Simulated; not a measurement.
# How the geometry moves the gap of BAs (F-43m)

How far does the choice of cell move the gap? The case is BAs (F-43m).

Main program and level: unnamed code; PBE, HSE06 and G0W0, plane waves, PAW.

**The experiments to reproduce.**

- Gap 4.12 eV: direct gap from square of absorption coefficient, average of two samples; spectroscopic ellipsometry; 300 K; bulk crystal (CVT-grown opaque bulk crystals) (“Optical properties of cubic boron arsenide”, 2019, arxiv:1911.04914).

- Gap 1.82 eV: indirect gap from Tauc plot of optical absorption; UV-visible absorption, indirect Tauc plot; 300 K; bulk crystal (three thin as-grown single crystals with the same absorption edge) (“Photoluminescence mapping and time-domain thermo-photoluminescence for rapid imaging and measurement of thermal conductivity of boron arsenide”, 2019, arxiv:1910.07149).

- Gap 2.02 eV: indirect gap from square root of absorption coefficient, average of three samples; transmission and reflection spectroscopy; 300 K; bulk crystal (CVT-grown platelets about 10 um thick) (“Optical properties of cubic boron arsenide”, 2019, arxiv:1911.04914).

## 1. The starting structure

It takes space group F-43m (No. 216, cubic). The conventional cell has a = 4.777 Å, b = 4.777 Å, c = 4.777 Å, α = 90.00°, β = 90.00°, γ = 90.00°. Nearest to B lie 4 As at 2.07 Å. As has 4 B at 2.07 Å nearest. Farther neighbours are not listed.

Structure file:

```cif
data_structure
_symmetry_space_group_name_H-M 'F-43m'
_symmetry_Int_Tables_number 216
_cell_length_a 4.7770
_cell_length_b 4.7770
_cell_length_c 4.7770
_cell_angle_alpha 90.000
_cell_angle_beta 90.000
_cell_angle_gamma 90.000
_cell_volume 109.01
loop_
_atom_site_label
_atom_site_type_symbol
_atom_site_symmetry_multiplicity
_atom_site_Wyckoff_symbol
_atom_site_fract_x
_atom_site_fract_y
_atom_site_fract_z
_atom_site_occupancy
B1 B 4 a 0.00000 0.00000 0.00000 1
As1 As 4 d 0.25000 0.25000 0.75000 1
```

The cell and positions come from the Crystallography Open Database and are kept as given unless a step says otherwise. The default PAW set here is soft_2. Its files were made with PBE.

## 2. PBE bands at the given cell

Levels along a band path, at the cheap level, show where the edges lie and whether the meshes to come will hold them.

This step: DFT, PBE, plane waves, PAW.

Input file input.yaml:

```yaml
crystal:
  lattice:
    - [0.0, 2.3885, 2.3885]
    - [2.3885, 0.0, 2.3885]
    - [2.3885, 2.3885, 0.0]
  atoms:
    - { symbol: B, position: [0.0, 0.0, 0.0] }
    - { symbol: As, position: [0.25, 0.25, 0.25] }
kpoints:
  mp_grid: { grid: [8, 8, 8] }
  band_path:
    path:
      - [[0.0, 0.0, 0.0], [-0.5, -0.5, 0.0], [-0.375, -0.375, 0.25]]
      - [[-0.375, 0.0, 0.375], [0.0, 0.0, 0.0], [0.0, 0.0, 0.5], [-0.5, -0.25, 0.25], [-0.5, -0.5, 0.0]]
    npoints: 10
hamiltonian:
  xc: pbe
scf:
  occupations: { method: fermi_dirac, width: 0.02 }
  n_extra_bands: 4
output:
  eigenvalues: true
  write_density: true
  write_potential: true
  elf: true
  volumetric_format: npy
```

The run is started by

```sh
$ dft run input.yaml --threads 3 --pin off --max-ram 92160MiB --backend cuda --events-out ev --progress --plain --runs-dir out --devices 1 --max-vram 13GiB  # rebuilt from the run's record
```

Numbers of over 12 decimals in the logs are rounded to 6 here.

Log:

```text
scf.n_extra_bands = 4 over 9 filled bands (N_el = 18.0): the run solves 13 bands
GPUs: using 1 of 1 available (devices: 1).
Engine: dft, x86_64-unknown-linux-gnu
Pseudopotentials: kind: paw
Pseudopotential: B, paw, valence charge 3, recommended cutoff 420 eV (normal), B.paw
Pseudopotential: As, paw, valence charge 15, recommended cutoff 420 eV (normal), As.paw
Functional definition: PBE
  parameter kappa = 0.804
  parameter beta = 0.066725
  exchange = pbe_x(kappa = kappa, mu = beta*pi^2/3)
  correlation = pbe_c(beta = beta)
device memory: the entry about to start is reckoned to put 0.7 GiB on a device that reports 50.0 GiB free (of which the cap on the GPU budget leaves the run 13.0 GiB)
GPU FFT provider: cuFFT
GPU libraries: cuBLAS 13.8.2, cuFFT 12.4.0, cuSOLVER 12.3.4
Crystal: 2 atoms, lattice volume = 27.252 Å³
Basis set: ecut = 420 eV, 531 PW (Γ)
Bands: 13, of which v1, the nominal top of the filled ones, is band 9 counted from 1 (8 counted from 0)
Symmetry: 24 space group operations
Space group: F-43m (ITA 216), of the structure as read, at distance tolerance 3.0e-5 Å
k-points: 29 of 512 (time reversal used)
Non-local potential: B, projectors of the file, l = 0: 2, l = 1: 2, l = 2: 1
Non-local potential: As, projectors of the file, l = 0: 2, l = 1: 2, l = 2: 3, l = 3: 1
PAW form: soft (Blöchl's): semilocal exchange-correlation on the pseudo side does not see the compensation charge
PAW one-centre angular grid: B, 110 points (default); XC on 64 Gauss nodes
PAW one-centre angular grid: As, 590 points (default); XC on 64 Gauss nodes
Initial density: superposition of atomic densities (neutral atoms: chi_scale 0, normalization atom), corrected by the library's trained network
Initial wavefunctions: pseudopotential atomic-orbital guess
GPU buffer pool allocated for 13824 grid points (all kernels)
GPU transforms: local potential and band sums: pruned to the plane-wave sphere, on 24×24×24
Functional: x = pbe(κ = 0.804, μ = 0.219515), c = pbe(β = 0.066725)
SCF iter   1: F=—  HF=-5012.097802 eV  |F-HF|=—  |Δ(HF+E_count)|=         —  Δρ=7.60e-4  dr2=8.11e-5  ethr=1.77e-3  ⟨swp⟩=5.3  Hψ=2073  notcnv=0
preconditioner: auto → none  [insulator: Δε(μ)=1.198 eV  Ē_g=12.415 eV  σ=0.020 eV  W_gap=1.00  n_scr=8 (ndim 8)  ℏωp=20.1 eV  f_vac=0.001  D(μ)=0.00/eV (n_scr^D=0)  ε∞_Penn≈3.6]
SCF iter   2: F=—  HF=-5012.098044 eV  |F-HF|=—  |Δ(HF+E_count)|=   2.42e-4  Δρ=4.29e-4  dr2=2.31e-5  ethr=4.51e-7  ⟨swp⟩=2.9  Hψ=1003  notcnv=0
SCF iter   3: F=—  HF=-5012.098078 eV  |F-HF|=—  |Δ(HF+E_count)|=   3.46e-5  Δρ=2.12e-4  dr2=4.80e-6  ethr=1.28e-7  ⟨swp⟩=2.0  Hψ=633  notcnv=0
SCF iter   4: F=—  HF=-5012.098094 eV  |F-HF|=—  |Δ(HF+E_count)|=   1.63e-5  Δρ=3.32e-5  dr2=2.13e-7  ethr=2.67e-8  ⟨swp⟩=2.0  Hψ=493  notcnv=0
iter 5 did not close the SCF: its close was put off for the readings that it lacked (scf_convergence_deferred on its scf_iter line)
SCF iter   5: F=-5012.098094 eV  HF=-5012.098094 eV  |F-HF|=8.37e-9  |Δ(HF+E_count)|=   2.26e-7  Δρ=1.01e-5  dr2=1.93e-8  ethr=1.18e-9  ⟨swp⟩=2.0  Hψ=631  notcnv=0
SCF iter   6: F=-5012.098094 eV  HF=-5012.098094 eV  |F-HF|=1.03e-9  |Δ(HF+E_count)|=   1.39e-8  Δρ=4.47e-6  dr2=2.43e-9  ethr=1.07e-10  ⟨swp⟩=1.0  Hψ=972  notcnv=0
SCF 1 converged in 6 iterations: F = -5012.098094 eV  dr2 = 2.43e-9
[...]
device memory: the entry about to start is reckoned to put 0.7 GiB on a device that reports 50.9 GiB free (of which the cap on the GPU budget leaves the run 13.0 GiB)
NSCF: frozen V_eff on 62 k-points, pencils in batches of 32, up to order 60
SCF converged after 6 iterations
Free energy (F): -5012.098094 eV
Harris-Foulkes:  -5012.098094 eV  (|F-HF|=1.03e-9)
Internal energy: -5012.098094 eV  (E = F + TS)
E sigma→0 (E₀):  -5012.098094 eV
Fermi energy:    11.718365 eV
--- Per-component energies (eV) ---
  E_band       = -210.269108
  E_kinetic    = 152.093860
  E_local      = -1693.940132  (includes V_loc(G=0)·N_el)
  E_nonlocal   = -657.796463
  E_hartree    = 940.051870
  E_xc         = -111.431745
  E_vxc        = -117.663761  (∫ρ·V_xc dr)
  E_paw        = -1915.300495  (= ΣΔE_a)
  E_vpaw       = 226.934933  (= ΣTr[D̂ρ^β])
  E_aug_tail   = 0.000007  (compensation charges beyond the density's cutoff)
  E_ewald      = -1725.774997
  E_smearing   = -0.000000  (= −TS)
  E_closure    = 0.000000  (closes the sum)
  Σ components = -5012.098094   (vs F -5012.098094, Δ=0.00e0)
--- Band table (eV; the first three rows and the last of 29) ---
  k-point 0: bands = [... 5 lower, -4.2770, 11.1267, 11.1267, 11.1267, 14.4073, 14.4073, 14.4073, 15.8003]
  k-point 1: bands = [... 5 lower, -4.0209, 9.1629, 10.6890, 10.6890, 14.5218, 14.9846, 14.9846, 17.0810]
  k-point 2: bands = [... 5 lower, -3.2753, 6.1921, 9.9790, 9.9790, 14.1913, 15.7861, 15.7861, 19.0311]
  k-point 28: bands = [... 5 lower, 0.0640, 3.0745, 5.6456, 5.9402, 16.3925, 17.0683, 17.9428, 18.1741]
```

Wall time 6.1 s (1 × NVIDIA H100 80GB HBM3 (shared by 6 runs) with 3 threads of AMD EPYC 7R13 (Zen 3), shared host); peak memory 0.9 GiB; 3.3 s of CPU time.

In the SCF lines HF is the Harris–Foulkes energy and dr2 the Hartree energy of the density residual, in eV; the loop may stop once dr2 is under the threshold and the program's other checks hold. Hψ counts applications of the Hamiltonian.

This step gave:

| Item | Value |
| --- | --- |
| filled bands | 9 |
| gap | 1.184 eV |
| valence top at | Γ |
| conduction bottom at | k = (-0.400, -0.400, 0.000) |
| least direct gap | 3.281 eV |

The gap is indirect, with the least direct gap 2.10 eV higher.

## 3. The relaxed cell

Cell and ions were relaxed with PBE; that run is not shown. It left this cell:

It takes space group F-43m (No. 216, cubic). Conventional cell: a = 4.809 Å, b = 4.809 Å, c = 4.809 Å, α = 90.00°, β = 90.00°, γ = 90.00°. B has 4 As at 2.08 Å nearest. Nearest to As lie 4 B at 2.08 Å. Farther neighbours are not listed.

## 4. PBE at the relaxed cell

The cell differs from the one that the last finished run ended in (a 3.378 → 3.400 Å, b 3.378 → 3.400 Å, c 3.378 → 3.400 Å).

input.yaml, the sections that differ from step 2:

```yaml
crystal:
  lattice:
    - [0.0, 2.4044053323, 2.4044053323]
    - [2.4044053323, 0.0, 2.4044053323]
    - [2.4044053323, 2.4044053323, 0.0]
  atoms:
    - { symbol: B, position: [0.0, 0.0, 0.0] }
    - { symbol: As, position: [0.25, 0.25, 0.25] }
output:
  eigenvalues: true
# kpoints, hamiltonian, scf: as in step 2
```

Log:

```text
[...]
GPUs: using 1 of 1 available (devices: 1).
[...]
GPU FFT provider: cuFFT
GPU libraries: cuBLAS 13.8.2, cuFFT 12.4.0, cuSOLVER 12.3.4
Crystal: 2 atoms, lattice volume = 27.801 Å³
Basis set: ecut = 420 eV, 537 PW (Γ)
Bands: 13, of which v1, the nominal top of the filled ones, is band 9 counted from 1 (8 counted from 0)
[... 1 set-up line as in the run before ...]
[...]
Fermi energy:    11.412472 eV
[...]
--- Band table (eV; the first three rows and the last of 29) ---
  k-point 0: bands = [... 5 lower, -4.4122, 10.8114, 10.8114, 10.8114, 14.0674, 14.0674, 14.0674, 15.2336]
  k-point 1: bands = [... 5 lower, -4.1608, 8.8657, 10.3836, 10.3836, 14.1262, 14.6327, 14.6327, 16.5743]
  k-point 2: bands = [... 5 lower, -3.4298, 5.9390, 9.6868, 9.6868, 13.7713, 15.4267, 15.4267, 18.5734]
  k-point 28: bands = [... 5 lower, -0.1839, 2.8495, 5.4509, 5.7409, 16.0723, 16.6441, 17.5837, 17.7345]
[key lines of the parts left out:]
SCF converged after 6 iterations
Free energy (F): -5012.102822 eV
```

The job ended after 2.8 s (1 × NVIDIA H100 80GB HBM3 (shared by 6 runs) with 3 threads; peak memory 0.88 GiB).

This step gave:

* gap: 1.204 eV
* valence top at: Γ
* conduction bottom at: k = (-0.400, -0.400, 0.000)
* least direct gap: 3.256 eV

The gap is indirect, with the least direct gap 2.05 eV higher.

## 5. HSE06 at the relaxed cell

HSE06 mixes in a quarter of exact exchange at short range. Exchange couples all pairs of k points, which makes a full band path dear, so levels are read on the mesh and at chosen points.

This step: DFT, HSE06, plane waves, PAW.

input.yaml, the sections that differ from step 4:

```yaml
kpoints:
  mp_grid: { grid: [6, 6, 6] }
  band_path:
    path:
      - [0.0, 0.0, 0.0]
      - [-0.5, -0.5, 0.0]
      - [-0.375, -0.375, 0.25]
      - [-0.375, 0.0, 0.375]
      - [0.0, 0.0, 0.5]
      - [-0.5, -0.25, 0.25]
      - [-0.4, -0.4, 0.0]
    npoints: 1
hamiltonian:
  xc: hse06
scf:
  occupations: { method: fixed }
  n_extra_bands: 4
# crystal, output: as in step 4
```

Log:

```text
[...]
GPUs: using 1 of 1 available (devices: 1).
[...]
davidson cushion auto → on  (no smearing: the cushion is to keep the highest requested band from converging to the state above it; pin scf.eigensolver.cushion to override)
[...]
GPU FFT provider: cuFFT
GPU libraries: cuBLAS 13.8.2, cuFFT 12.4.0, cuSOLVER 12.3.4
Crystal: 2 atoms, lattice volume = 27.801 Å³
Basis set: ecut = 420 eV, 537 PW (Γ)
[...]
E sigma→0 (E₀):  -5013.469335 eV
Fermi energy:    10.429122 eV
[...]
--- Band table (eV; the first three rows and the last of 16) ---
  k-point 0: bands = [... 5 lower, -6.3288, 10.4291, 10.4291, 10.4291, 14.5203, 14.5203, 14.5203, 16.0257]
  k-point 1: bands = [... 5 lower, -5.8376, 7.2698, 9.7195, 9.7195, 14.5306, 15.4556, 15.4556, 18.0940]
  k-point 2: bands = [... 5 lower, -4.4618, 3.1222, 8.8118, 8.8118, 14.0504, 16.1686, 16.1686, 20.2700]
  k-point 15: bands = [... 5 lower, -1.6037, 1.3880, 4.9302, 5.1432, 15.0123, 15.2712, 20.2309, 20.4562]
[key lines of the parts left out:]
Free energy (F): -5013.469335 eV
```

The job ended after 12 s (1 × NVIDIA H100 80GB HBM3 (shared by 6 runs) with 3 threads; peak memory 1.1 GiB; 15 s of CPU time).

This step gave:

- gap: 1.848 eV
- valence top at: Γ
- conduction bottom at: k = (-0.400, -0.400, 0.000)
- least direct gap: 4.091 eV

The gap stands +0.64 eV against PBE.

## 6. G0W0 at the relaxed cell

Now the one-shot GW correction: screening in the RPA, then the self-energy of the levels asked for.

This step: G0W0 on PBE, plane waves, PAW.

Input file input.yaml:

```yaml
crystal:
  lattice:
    - [0.0, 2.4044053323, 2.4044053323]
    - [2.4044053323, 0.0, 2.4044053323]
    - [2.4044053323, 2.4044053323, 0.0]
  atoms:
    - { symbol: B, position: [0.0, 0.0, 0.0] }
    - { symbol: As, position: [0.25, 0.25, 0.25] }
kpoints:
  mp_grid: { grid: [6, 6, 6] }
hamiltonian:
  xc: pbe
scf:
  occupations: { method: fixed }
gw:
  n_empty_bands: 82
  ecut_chi: 120
  qp_bands: [v2, c2]
  qp_kpoints: band_edges
  screening: { model: contour_deformation }
```

Log:

```text
GPUs: using 1 of 1 available (devices: 1).
[...]
GPU FFT provider: cuFFT
GPU libraries: cuBLAS 13.8.2, cuFFT 12.4.0, cuSOLVER 12.3.4
Crystal: 2 atoms, lattice volume = 27.801 Å³
Basis set: ecut = 420 eV, 537 PW (Γ)
Bands: 13, of which v1, the nominal top of the filled ones, is band 9 counted from 1 (8 counted from 0)
[... 1 set-up line as in the run before ...]
[...]
k-points: 16 of 216 (time reversal used)
[...]
1    11     14.9416    -8.9700    -4.6075   -13.9421  0.7851    15.3077    15.3062  root
[...]
12     8      6.8228   -16.7457     2.4632   -13.6307  0.7637     6.1649     6.1709  root
    12     9      6.8228   -16.7457     2.4632   -13.6307  0.7637     6.1649     6.1709  root
    12    10     12.2774    -7.8659    -4.0279   -11.9488  0.8029    12.3325    12.3324  root
    12    11     12.2814    -7.5769    -4.1251   -11.8565  0.8070    12.4360    12.4358  root
[key lines of the parts left out:]
SCF converged after 6 iterations
Free energy (F): -5012.086400 eV
Fermi energy:    10.816523 eV
```

Elapsed: 14 s, on 1 × NVIDIA H100 80GB HBM3 (shared by 6 runs) with 3 threads; peak memory 1 GiB; 12 s of CPU time.

Numbers from this step:

- bands summed: 91
- RPA ε∞ on this mesh (eigenvalues): 10.71, 10.71, 10.71
- plane waves in the screening matrix: 65
- G0W0 gap on the mesh: 1.887 eV
- k of the valence top: 0, 0, 0
- k of the conduction bottom: 0, 0.3333, 0.3333
- starting gap on the mesh: 1.297 eV
- least direct G0W0 gap on the computed points: 4.043 eV

The gap on the mesh goes from 1.30 eV to 1.89 eV, a correction of +0.59 eV. Between the two edge states, bare exchange in place of the xc potential would open the gap by 5.47 eV, and correlation takes back 4.88 eV. The start differs from the 1.20 eV found before because this mesh misses an edge.

## 7. G0W0 at the given cell

input.yaml, the sections that differ from step 6:

```yaml
crystal:
  lattice:
    - [0.0, 2.3885, 2.3885]
    - [2.3885, 0.0, 2.3885]
    - [2.3885, 2.3885, 0.0]
  atoms:
    - { symbol: B, position: [0.0, 0.0, 0.0] }
    - { symbol: As, position: [0.25, 0.25, 0.25] }
gw:
  n_empty_bands: 81
  ecut_chi: 120
  qp_bands: [v2, c2]
  qp_kpoints: band_edges
  screening: { model: contour_deformation }
# kpoints, hamiltonian, scf: as in step 6
```

Log:

```text
GPUs: using 1 of 1 available (devices: 1).
[...]
GPU FFT provider: cuFFT
GPU libraries: cuBLAS 13.8.2, cuFFT 12.4.0, cuSOLVER 12.3.4
Crystal: 2 atoms, lattice volume = 27.252 Å³
Basis set: ecut = 420 eV, 531 PW (Γ)
Bands: 13, of which v1, the nominal top of the filled ones, is band 9 counted from 1 (8 counted from 0)
[... 1 set-up line as in the run before ...]
[...]
k-points: 16 of 216 (time reversal used)
[...]
1    11     15.2984    -9.0525    -4.6094   -14.0341  0.7868    15.6719    15.6705  root
[...]
12     8      7.0555   -16.8511     2.4910   -13.7043  0.7652     6.3937     6.3997  root
    12     9      7.0555   -16.8511     2.4910   -13.7043  0.7652     6.3937     6.3997  root
    12    10     12.5682    -7.9415    -4.0343   -12.0336  0.8042    12.6261    12.6261  root
    12    11     12.5786    -7.6522    -4.1311   -11.9417  0.8086    12.7372    12.7370  root
[key lines of the parts left out:]
SCF converged after 6 iterations
Free energy (F): -5012.081585 eV
Fermi energy:    11.131865 eV
```

The job ended after 13 s (1 × NVIDIA H100 80GB HBM3 (shared by 6 runs) with 3 threads; peak memory 1 GiB).

This step gave:

```
bands summed                                 : 90
RPA ε∞ on this mesh (eigenvalues)            : 10.60, 10.60, 10.60
plane waves in the screening matrix          : 65
G0W0 gap on the mesh                         : 1.872 eV
k of the valence top                         : 0, 0, 0
k of the conduction bottom                   : 0, 0.3333, 0.3333
starting gap on the mesh                     : 1.281 eV
least direct G0W0 gap on the computed points : 4.070 eV
```

The gap on the mesh goes from 1.28 eV to 1.87 eV, a correction of +0.59 eV. Between the two edge states, bare exchange in place of the xc potential would open the gap by 5.49 eV, and correlation takes back 4.90 eV. The start differs from the 1.18 eV found before because this mesh misses an edge.

## 8. Together

G0W0 rows are gaps on the mesh, lowered by the amount that the mesh misses the start's edges, a rough step that assumes the same correction there.

| level | given cell (eV) | relaxed cell (eV) | change (eV) |
| --- | --- | --- | --- |
| PBE | 1.18 | 1.20 | +0.02 |
| HSE06 | - | 1.85 | - |
| G0W0@PBE | 1.78 | 1.79 | +0.02 |

## 9. Summary of results

```yaml
volume_change: +2.0 %
pbe_given_cell: 1.18 eV
pbe_relaxed_cell: 1.20 eV
hse06_relaxed_cell: 1.85 eV
g0w0_pbe_relaxed_cell: 1.79 eV
g0w0_pbe_given_cell: 1.78 eV
known_limits: not at the basis limit; no spin-orbit coupling
```

Relaxation changes the volume by +2.0 % and the gap by +0.02 eV (PBE) and +0.02 eV (G0W0@PBE). Against experiment, by G0W0@PBE at the given cell: the gap of 1.78 eV lies −0.04 eV from the measured 1.82 eV (indirect, 300 K, 2019); the gap of 1.78 eV lies −0.24 eV from the measured 2.02 eV (indirect, 300 K, 2019). The calculation has static nuclei and no excitons; a measured gap holds zero-point and thermal motion, which mostly lowers it. Bands and cutoff are finite, so the gap is not at the basis limit. The miss can reach some tenths of an eV and take either sign; the mesh is an error of its own. The many-body steps are scalar-relativistic: spin-orbit coupling is not in them.

[Paths, hosts, dates, memory and timing lines, banners, echoed tables and standing remarks are left out of the program output.]

[Logs are printed without paths, hosts, clocks, repeated set-up lines and the standing remarks that a program may print on its own settings, such as how far it seeks lower states.]

[Runs of the session that timed out or met a known fault of the program may be left out.]

[Cells called generated may have been cut or substituted from an entry of the Crystallography Open Database or the Materials Project.]

[Hosts, paths, dates, database ids (printed as entryN), source tags and the programs' standing remarks are cut or masked in the printed files.]
